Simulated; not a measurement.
## Effective band structure of MoIr

How much of the parent's band structure survives the superstructure in MoIr?

Program: an electronic-structure code. Level of theory: DFT, LDA, plane-wave PAW, default files, scalar-relativistic, in the first sound run; inputs show where later runs differ. Results are calculated unless marked as measured.

## Step 1: Set-up

The structure is orthorhombic, space group Pmma (No. 51). Conventional cell: a = 4.429 Å, b = 2.752 Å, c = 4.804 Å, α = 90.00°, β = 90.00°, γ = 90.00°. Nearest to Ir lie 8 Mo at 2.73 to 2.77 Å and 4 Ir at 2.73 to 2.75 Å. Nearest to Mo lie 8 Ir at 2.73 to 2.77 Å and 4 Mo at 2.73 to 2.75 Å. Farther neighbours are not listed.

## Step 2: Effective bands

The supercell folds the bands of 2 small cells together. Projecting each state on the small cell's wave vectors undoes that and gives the initial-state part of what angle-resolved photoemission maps, without matrix elements.

The input, input.yaml:

```yaml
crystal:
  lattice:
    - [4.429, 0.0, 0.0]
    - [0.0, 2.752, 0.0]
    - [0.0, 0.0, 4.804]
  atoms:
    - { symbol: Ir, position: [0.75, 0.5, 0.333] }
    - { symbol: Ir, position: [0.25, 0.5, 0.667] }
    - { symbol: Mo, position: [0.75, 0.0, 0.833] }
    - { symbol: Mo, position: [0.25, 0.0, 0.167] }
kpoints:
  mp_grid: { grid: [8, 12, 8] }
  band_path:
    path:
      - [0.0, 0.0, 0.0]
      - [0.5, 0.0, 0.0]
      - [0.5, 0.5, 0.0]
      - [0.0, 0.5, 0.0]
      - [0.0, 0.0, 0.0]
      - [0.0, 0.0, 0.5]
      - [0.5, 0.0, 0.5]
      - [0.5, 0.5, 0.5]
      - [0.0, 0.5, 0.5]
      - [0.0, 0.0, 0.5]
    npoints: 5
scf:
  occupations: { method: fermi_dirac, width: 0.05 }
  n_extra_bands: 10
hamiltonian:
  xc: lda
  pseudopotentials: { kind: paw }
output:
  forces: true
  stress: true
  dos:
    projected: true
    de: 0.05
    e_range: [-30, 12]
    nscf_kmesh: { grid: [12, 18, 10] }
  fatbands: true
  eigenstates:
    kpoints:
      - [0.0, 0.0, 0.0]
      - [0.0, 0.04154433, 0.04187033]
      - [0.0, 0.08308867, 0.08374067]
      - [0.0, 0.124633, 0.125611]
      - [0.0, 0.16617733, 0.16748133]
      - [0.0, 0.20772167, 0.20935167]
      # [... 48 more points ...]
      - [0.5, 0.36005117, -0.0788535]
      - [0.5, 0.332355, 0.004887]
    e_range: [-9.0, 4.0]
    unfold: { supercell_matrix: [[0, 0, 1], [1, 0, 0], [1, 2, 0]] }
  write_density: true
  write_potential: true
  elf: true
  volumetric_format: npy
```

Launch:

```console
$ dft run input.yaml --threads 4 --pin off --max-ram 8192MiB --backend cpu --events-out ev --progress --plain --runs-dir out
```

Numbers of over 12 decimals in the logs are rounded to 6 here.

Output:

```text
scf.n_extra_bands = 10 over 31 filled bands (N_el = 62.0): the run solves 41 bands
Engine: dft, x86_64-unknown-linux-gnu
Pseudopotentials: kind: paw
Pseudopotential: Ir, paw, valence charge 17, recommended cutoff 420 eV (normal), Ir.paw
Pseudopotential: Mo, paw, valence charge 14, recommended cutoff 420 eV (normal), Mo.paw
Functional definition: SPW92
  exchange = slater_x
  correlation = pw_c
Crystal: 4 atoms, lattice volume = 58.554 Å³
Basis set: ecut = 420 eV, 1143 PW (Γ)
Bands: 41, of which v1, the nominal top of the filled ones, is band 31 counted from 1 (30 counted from 0)
Symmetry: 8 space group operations
Space group: Pmma (ITA 51), of the structure as read, at distance tolerance 3.9e-5 Å
k-points: 175 of 768
Non-local potential: Ir, projectors of the file, l = 0: 3, l = 1: 2, l = 2: 2, l = 3: 1
Non-local potential: Mo, projectors of the file, l = 0: 3, l = 1: 2, l = 2: 2, l = 3: 1
PAW form: soft (Blöchl's): semilocal exchange-correlation on the pseudo side does not see the compensation charge
PAW frozen core: Ir, regenerated for the run's functional, and the local potential with it (the file was generated under x = pbe(κ = 0.804, μ = 0.219515), c = pbe(β = 0.066725))
PAW frozen core: Mo, regenerated for the run's functional, and the local potential with it (the file was generated under x = pbe(κ = 0.804, μ = 0.219515), c = pbe(β = 0.066725))
PAW one-centre angular grid: Ir, 590 points (default); XC on 64 Gauss nodes
PAW one-centre angular grid: Mo, 590 points (default); XC on 64 Gauss nodes
Initial density: superposition of atomic densities (neutral atoms: chi_scale 0, normalization atom), corrected by the library's trained network
Initial wavefunctions: pseudopotential atomic-orbital guess
Functional: x = slater, c = lda
SCF iter   1: F=—  HF=-33013.871201 eV  |F-HF|=—  |Δ(HF+E_count)|=         —  Δρ=9.31e-3  dr2=1.93e-2  ethr=1.77e-3  ⟨swp⟩=5.7  Hψ=25524  notcnv=0  defer=127
preconditioner: auto → Kerker (q_TF=auto, 2.754 Å⁻¹)  [metal: Δε(μ)=0.015 eV  Ē_g=7.151 eV  σ=0.050 eV  W_gap=0.08  n_scr=20 (ndim 8)  ℏωp=26.6 eV  f_vac=0.000  D(μ)=2.44/eV (n_scr^D=20)]
SCF iter   2: F=—  HF=-33013.873281 eV  |F-HF|=—  |Δ(HF+E_count)|=   2.08e-3  Δρ=5.37e-3  dr2=7.02e-3  ethr=3.11e-5  ⟨swp⟩=1.9  Hψ=9914  notcnv=0  defer=201
SCF iter   3: F=—  HF=-33013.873011 eV  |F-HF|=—  |Δ(HF+E_count)|=   2.69e-4  Δρ=4.62e-4  dr2=5.78e-5  ethr=1.13e-5  ⟨swp⟩=1.3  Hψ=7943  notcnv=0  defer=201
SCF iter   4: F=—  HF=-33013.872998 eV  |F-HF|=—  |Δ(HF+E_count)|=   1.36e-5  Δρ=1.04e-4  dr2=8.75e-6  ethr=9.32e-8  ⟨swp⟩=2.1  Hψ=10385  notcnv=0  defer=201
SCF iter   5: F=—  HF=-33013.872996 eV  |F-HF|=—  |Δ(HF+E_count)|=   1.19e-6  Δρ=3.00e-5  dr2=4.95e-7  ethr=1.41e-8  ⟨swp⟩=1.2  Hψ=6926  notcnv=0  defer=201
SCF iter   6: F=-33013.872996 eV  HF=-33013.872996 eV  |F-HF|=1.13e-8  |Δ(HF+E_count)|=   3.69e-8  Δρ=5.94e-6  dr2=2.14e-8  ethr=1.61e-10  ⟨swp⟩=11.7  Hψ=40930  notcnv=0
SCF 1 converged in 6 iterations: F = -33013.872996 eV  dr2 = 2.14e-8
  greatest PAW one-centre occupation: 1.000 electrons in one spin orbital (limit 2), on the Ir atom at site 1 (counted from 0), in its partial waves of l = 0
NSCF: frozen V_eff on 46 k-points
NSCF: frozen V_eff on 420 k-points
[...]
SCF converged after 6 iterations
Free energy (F): -33013.872996 eV
Harris-Foulkes:  -33013.872996 eV  (|F-HF|=1.13e-8)
Internal energy: -33013.852672 eV  (E = F + TS)
E sigma→0 (E₀):  -33013.862834 eV
Entropy (-TS):   -0.020324 eV (-5.081 meV/atom)
Fermi energy:    23.005434 eV
--- Per-component energies (eV) ---
  E_band       = -288.834708
  E_kinetic    = 2130.505896
  E_local      = -3778.299774  (includes V_loc(G=0)·N_el)
  E_nonlocal   = 454.222018
  E_hartree    = 1367.441734
  E_xc         = -899.307608
  E_vxc        = -1059.209850  (∫ρ·V_xc dr)
  E_paw        = -24084.956736  (= ΣΔE_a)
  E_vpaw       = -770.936387  (= ΣTr[D̂ρ^β])
  E_aug_tail   = 0.000145  (compensation charges beyond the density's cutoff)
  E_ewald      = -8205.227184
  E_core_change = 1.768837  (= ΣΔE_core)
  E_smearing   = -0.020324  (= −TS)
  E_closure    = 0.000000  (closes the sum)
  Σ components = -33013.872996   (vs F -33013.872996, Δ=0.00e0)
--- Forces (eV/Å), atoms counted from 1 ---
  atom   1  Ir     0.00000000     0.00000000    -0.63981864
  atom   2  Ir     0.00000000     0.00000000     0.63981864
  atom   3  Mo     0.00000000     0.00000000    -0.24665985
  atom   4  Mo     0.00000000     0.00000000     0.24665985
  max |Σ_I F_I| component: 1.11e-16 eV/Å
--- Stress (GPa, compression-positive) ---
       -8.865458       0.000000       0.000000
        0.000000      -8.837066       0.000000
        0.000000       0.000000      -7.281190
  P = ⅓ Tr σ = -8.3279 GPa (-83.279 kbar)
--- Band table (eV; the first three rows and the last of 175) ---
  k-point 0: bands = [... 27 lower, 21.6732, 21.8642, 22.0132, 22.1417, 22.5734, 24.0272, 25.4898, 25.5887, ... 6 higher]
  k-point 1: bands = [... 27 lower, 21.5815, 21.6552, 21.9407, 22.1116, 22.4513, 23.3723, 25.6132, 25.7257, ... 6 higher]
  k-point 2: bands = [... 27 lower, 21.4727, 21.7416, 21.7512, 21.9769, 22.0696, 22.7371, 25.1609, 25.4638, ... 6 higher]
  k-point 174: bands = [... 27 lower, 23.2835, 23.4730, 23.4730, 24.2422, 24.2422, 25.1167, 25.1167, 26.4677, ... 6 higher]
```

Wall time 18 s (4 threads of Intel Xeon Platinum 8488C (Sapphire Rapids), shared host); peak memory 0.96 GiB; 47 s of CPU time.

This step gave:

| Quantity | Value |
| --- | --- |
| free energy | -33013.8730 eV |
| energy at zero smearing | -33013.8628 eV |
| smearing term TS | 0.02032 eV |
| Fermi energy | 23.01 eV |
| symmetry operations | 8 |
| pressure | -8.328 GPa |
| zero of energy | Fermi level |
| share of occupied states in no projected shell | 0.0166 of the occupied states in the window |
| DOS at the Fermi level | 2.866 states/eV/cell |

A(k,E), total over k along the path and E. Zero: Fermi level.

Ten even steps from '_' (0.01 eV⁻¹) to '@' (4.62 eV⁻¹), each cell a mean:
```
::__......--..::::....::::..____::________....::==--..::::--
==--::....::..::::++==----::::::==++++..__..==++::::______..
________::----::::::::__..::________..++++==....==::----::..
______..--..__..____......::..________::++++++++..__..____..
::____::::______........________..::__::..________::::--____
....__--______________..::..____..__--__________::--++----__
::::==::____..__________::==--::..::--..____..::::++..::..::
==++##--::::::::::..____....++++====--....__..::==....__::..
##**::::::::--::::........::--####++--..__::==--::..::::..::
--++==::::------::....::----==**====**##++++--::..____..::__
##--------::__....----::..::::--++##%%@@@@**--..________--==
..--::::::....::++--::::....::::....__::====::::__________::
____::--..........::::..::::::..__________::==..________::--
______....________++++==----..______________::++**==::======
________::..____==::--==++--____________....______::++::__==
____..::..----==--..::----..::..____________::::..______--::
____::..::----++::....__......______..........====::..==--__
..::____::::--..______________........______--__::==++::____
..____::__________________..____........::--________________
____..______________________..________..::__________________
____..______________________....______..____________________
__::__________________________::..__::______________________
```
Columns: k along the path (Å⁻¹) from 0 to 6.37 (not evenly spaced); rows upwards: E (eV) from -8.72 to 3.34.

The electronic bands at the labelled points (eV, zero at the Fermi level; # counts the bands kept):

```csv
point,#12,#13,#14,#15,#16,#17,#18,#19
Γ,-1.35,-1.16,-1.01,-0.88,-0.45,1.00,2.47,2.56
0.60 of the way,-1.74,-1.62,-0.61,-0.42,0.61,1.32,2.25,2.28
X,-1.97,-0.85,-0.85,0.74,0.74,1.57,1.57,2.02
0.40 of the way,-2.27,-1.08,-1.08,-0.09,-0.09,1.33,1.33,2.38
S,-1.93,-1.35,-1.35,-0.04,-0.04,1.97,1.97,3.54
0.60 of the way,-1.76,-1.23,-0.67,-0.33,1.70,1.70,1.94,2.28
Y,-1.30,-1.16,-0.82,-0.12,1.39,1.95,2.14,3.28
0.60 of the way,-1.75,-1.71,-1.04,-0.27,-0.19,-0.04,2.09,2.60
Γ,-1.35,-1.16,-1.01,-0.88,-0.45,1.00,2.47,2.56
0.40 of the way,-1.49,-1.40,-1.19,-0.99,-0.78,-0.09,2.39,2.62
Z,-1.63,-1.27,-1.12,-0.84,-0.82,-0.74,0.86,1.21
0.40 of the way,-1.82,-1.65,-0.97,-0.95,-0.77,0.27,0.86,1.08
U,-1.73,-1.65,-1.65,-0.86,-0.86,1.29,1.29,1.71
0.40 of the way,-2.19,-1.09,-1.09,-0.42,-0.42,2.06,2.06,2.32
R,0.26,0.45,0.45,1.22,1.22,2.09,2.09,3.44
0.40 of the way,-0.10,0.67,1.41,1.69,2.01,2.01,2.06,3.21
T,-1.16,-0.99,-0.42,1.88,2.20,2.35,3.41,3.69
0.40 of the way,-1.97,-1.26,-0.70,0.81,1.35,1.75,2.15,2.31
Z,-1.63,-1.27,-1.12,-0.84,-0.82,-0.74,0.86,1.21
```

Of the projections kept (Ir s, Ir d, Mo s, Mo d, not projected), the largest for each band there; the rest of the weight can lie on other orbitals:

```csv
point,#12,#13,#14,#15,#16,#17,#18,#19
Γ,Mo d 0.63,Mo d 0.66,Ir d 0.80,Mo d 0.68,Mo d 0.66,not projected 1.00,Mo d 0.73,Mo d 0.72
X,Mo d 0.80,Ir d 0.86,Ir d 0.86,not projected 0.34,not projected 0.34,Mo d 0.56,Mo d 0.56,Mo d 0.83
S,Mo d 0.87,Ir d 0.57,Ir d 0.57,Mo d 0.83,Mo d 0.83,Ir d 0.76,Ir d 0.76,Mo d 0.74
Y,Mo d 0.53,Mo d 0.63,Mo d 0.82,Ir d 0.77,Ir d 0.83,Mo d 0.91,Ir d 0.52,Ir d 0.52
Γ,Mo d 0.63,Mo d 0.66,Ir d 0.80,Mo d 0.68,Mo d 0.66,not projected 1.00,Mo d 0.73,Mo d 0.72
Z,Ir d 0.63,Ir d 0.99,Mo d 0.57,Ir d 0.64,Ir d 0.98,Mo d 0.78,Mo d 0.83,Mo d 0.99
```

Peaks of A(k,E) at the labelled points: for each region the eleven nearest the zero at most, each over 6 % of that point's highest, and the highest may be left out; weight and spread sum the levels within three half widths or 0.3 eV, so near peaks share levels. Peaks of the spectral function, the first 40 of 61 rows:

```csv
point,weight on,E (eV),A (1/eV),weight near the peak,rms spread of levels (eV)
Γ,total,-5.52,1.006,0.259,0.019
Γ,total,-2.54,3.625,2.449,0.107
Γ,total,-2.34,7.199,2.382,0.098
Γ,total,-1.64,4.174,1.862,0.143
Γ,total,-1.36,4.483,2.185,0.176
Γ,total,-1.02,4.405,1.4,0.084
Γ,total,-0.46,3.942,0.95,0
Γ,total,1,3.972,0.985,0
Γ,total,2.54,5.361,1.839,0.049
M,total,-3.38,2.064,0.5,0
M,total,-2.82,2.086,0.5,0
M,total,-1.94,2.611,1,0.072
M,total,-1.82,2.653,1,0.072
M,total,-1.46,2.366,1,0.147
M,total,-1.16,2.594,1.5,0.191
M,total,-1,2.513,1,0.084
M,total,-0.42,2.086,0.5,0
M,total,1.88,2.182,0.5,0
M,total,2.2,2.566,1,0.075
M,total,2.34,2.541,1,0.075
K,total,-4.2,5.484,2.237,0.083
K,total,-4.1,5.339,2.237,0.083
K,total,-3.42,3.203,0.758,0
K,total,-2.84,2.593,0.588,0
K,total,-2.4,4.594,1.3,0.05
K,total,-1.06,2.681,0.664,0
K,total,-0.58,1.137,0.286,0.024
K,total,0.88,1.961,0.485,0
K,total,1.54,0.513,0.099,0
K,total,2.42,6.759,2.173,0.068
K,total,3.26,1.702,0.409,0
A,total,-7.14,5.726,1.439,0
A,total,-5.82,2.287,0.569,0
A,total,-4.68,1.353,0.328,0
A,total,-2.64,8.727,3.709,0.091
A,total,-2.48,8.704,3.709,0.091
A,total,-1.96,6.922,1.685,0
A,total,-0.86,1.95,0.474,0
A,total,0.74,1.395,0.325,0
A,total,1.56,6.664,1.649,0
```

The DOS has structure finer than the step of the table below, so its rows give means over 1 eV, whole bins alone (the curve runs from -10.4 to 7.67 eV). Peaks (eV: height): total -5.4: 5.96, -4.3: 6.03, -2.8: 5.68, -1.9: 6.59; Ir 5d -5.4: 3.56, -4.3: 3.75, -2.8: 3.52, -1.9: 3.67; Mo 4d -1.2: 3.01, -0.4: 2.99, 2.4: 3.30, 3.2: 3.87; Ir 6s -6.3: 0.892, -2.3: 0.174, 6.2: 0.282, 6.8: 0.389; Mo 5s -6.3: 0.310, -5.4: 0.333, -5.0: 0.351, 6.8: 0.333.

* holds the states left over by the projection beside any projected weight of its own, shared among the starred shells. The DOS by E, zero at the Fermi level; means over each step; values in states/eV/cell:

```csv
E (eV),total,Ir 5d,Mo 4d,Ir 6s,Mo 5s,Mo 5p*,Ir 6p*
-9,0.0454,3.3e-4,3.4e-4,0.0210,0.0234,2.5e-4,1.2e-4
-8,0.291,0.00726,0.00770,0.143,0.127,0.00447,0.00183
-7,0.787,0.115,0.130,0.345,0.178,0.0138,0.00552
-6,3.24,1.44,0.988,0.532,0.242,0.0269,0.0134
-5,4.61,2.85,1.27,0.149,0.282,0.0345,0.0263
-4,4.85,3.11,1.33,0.116,0.191,0.0555,0.0465
-3,4.20,2.60,1.28,0.109,0.107,0.0541,0.0448
-2,5.29,2.95,1.92,0.140,0.137,0.0733,0.0687
-1,4.73,1.80,2.48,0.105,0.168,0.0887,0.0872
0,3.12,1.06,1.69,0.0641,0.118,0.0944,0.0920
1,2.41,0.803,1.42,0.0422,0.0433,0.0503,0.0487
2,4.34,1.46,2.65,0.0932,0.0660,0.0406,0.0395
3,4.32,1.01,2.94,0.148,0.121,0.0483,0.0468
4,1.58,0.250,0.829,0.171,0.183,0.0761,0.0757
5,1.03,0.111,0.289,0.188,0.191,0.127,0.127
6,1.10,0.0699,0.212,0.223,0.224,0.187,0.186
7,1.17,0.0520,0.123,0.266,0.236,0.248,0.248
```

This run's widths, added to any smearing of the DOS itself: Gaussian 0.3 eV, Lorentzian 0.05 eV plus 0.08 an eV of depth. The intensity by binding energy, zero at the Fermi level; values in % of the maximum within 13 eV:

```csv
binding energy (eV),21.2 eV,40.8 eV,100 eV,1486.7 eV,5414.7 eV
-1.0,1.77,1.67,1.56,1.64,1.60
-0.5,3.11,2.84,2.50,2.74,2.59
0.0,35.4,29.3,21.6,26.8,23.1
0.5,91.4,75.9,56.3,69.5,60.2
1.0,92.5,78.6,60.9,72.7,64.2
1.5,78.0,71.2,62.5,68.4,64.2
2.0,99.6,99.3,98.8,99.2,98.9
2.5,88.4,90.5,93.1,91.4,92.7
3.0,69.8,73.8,78.6,75.4,77.8
3.5,71.7,76.4,82.4,78.5,81.4
4.0,74.0,80.3,88.2,83.1,87.0
4.5,74.5,80.6,88.6,83.6,87.7
5.0,68.7,73.4,79.7,76.0,79.6
5.5,63.7,66.4,70.4,68.7,72.1
6.0,41.8,41.6,42.4,43.4,46.4
6.5,22.7,21.5,21.3,23.2,26.1
7.0,9.56,9.07,9.57,10.6,13.0
7.5,4.71,4.54,5.22,5.78,7.67
8.0,2.78,2.73,3.29,3.61,4.94
8.5,1.85,1.83,2.21,2.38,3.21
9.0,1.32,1.33,1.52,1.59,1.99
9.5,1.01,1.02,1.12,1.15,1.34
10.0,0.808,0.819,0.883,0.898,1.02
```

Maxima picked by a test of local sharpness, so broad peaks and shoulders can be missing; peaks within 0.45 eV of a curve's cut are left out. Valence peaks, by row:

```csv
photon energy (eV),binding energy (eV),height (% of the maximum within 13 eV),main shell,its share (%)
21.2,4.3,76.84,Ir 5d,58.84
21.2,3.65,74.2,Ir 5d,57.54
21.2,2,100,Mo 4d,50.44
21.2,1.1,93.68,Mo 4d,67.13
21.2,0.6,92.98,Mo 4d,69.34
40.8,4.3,83.16,Ir 5d,78.35
40.8,2.05,100,Ir 5d,71.42
40.8,1.1,79.81,Ir 5d,54.9
40.8,0.6,77.28,Ir 5d,52.21
100,4.3,91.32,Ir 5d,98.31
100,2.05,100,Ir 5d,98.41
100,1.15,62.26,Ir 5d,97.2
1487,4.3,86.12,Ir 5d,84.65
1487,2.05,100,Ir 5d,79.91
1487,1.1,73.91,Ir 5d,66.32
5415,4.3,90.26,Ir 5d,93.04
5415,2.05,100,Ir 5d,92.05
5415,1.15,65.47,Ir 5d,86.47
```

Shapes are the site's partial DOS without matrix elements, which overweights lines from ligand s bands. Table of intensity by emission energy less the core level's binding energy, zero at the Fermi level; read off at these points; values in % of the unpolarised maximum:

```csv
emission energy less the core level's binding energy (eV),Ir L-beta5,Mo L-beta2
-10.00,21.4,5.50
-9.50,24.7,6.64
-9.00,28.7,8.20
-8.50,33.5,10.4
-8.00,39.3,13.7
-7.50,46.1,18.6
-7.00,54.0,25.9
-6.50,62.6,35.6
-6.00,71.5,46.3
-5.50,80.1,55.6
-5.00,87.7,62.2
-4.50,93.7,66.9
-4.00,97.8,70.7
-3.50,99.8,74.7
-3.22,100.0,77.7
-3.00,99.7,80.7
-2.50,97.5,88.6
-2.00,93.1,95.4
-1.50,86.9,99.4
-1.32,84.3,100.0
-1.00,79.2,98.5
-0.50,70.5,87.0
0.00,61.5,64.4
0.50,52.8,41.8
1.00,44.8,27.1
```

Shapes are the site's partial DOS without matrix elements, which overweights lines from ligand s bands. Emission peaks, by row:

```csv
line,energy (eV),height (%)
Ir L-beta5,-3.25,100
Mo L-beta2,-1.3,100
```

The broadened DOS, unweighted empty DOS by E, zero at the Fermi level; read off at these points:

```csv
E (eV),"broadened DOS, unweighted empty DOS (states/eV/cell)"
-0.93,2.2e-5
-0.72,9.9e-4
-0.53,0.0192
-0.33,0.168
-0.03,1.10
0.17,1.80
0.38,2.01
0.57,1.98
0.78,2.05
0.97,2.33
1.27,2.91
1.48,3.36
1.68,3.82
1.88,4.20
2.08,4.48
2.27,4.60
2.58,4.41
2.77,4.29
2.98,4.40
3.17,4.43
3.38,3.81
3.58,2.76
3.88,1.75
4.08,1.43
4.28,1.23
4.47,1.11
4.67,1.05
4.88,1.03
5.17,1.03
5.38,1.04
5.58,1.07
5.78,1.12
5.97,1.14
6.17,1.12
6.47,1.11
6.67,1.22
6.88,1.27
7.08,1.18
```

(Part 1 of 2 ends here.)

[Logs are printed without paths, hosts, clocks, repeated set-up lines and the standing remarks that a program may print on its own settings, such as how far it seeks lower states.]

[Hosts, paths, dates, database ids (printed as entryN), source tags and the programs' standing remarks are cut or masked in the printed files.]

[Maps of the electrostatic potential energy from the program leave out the sawtooth potential of an applied field or a dipole correction, so their vacuum need not be flat; work functions include it.]
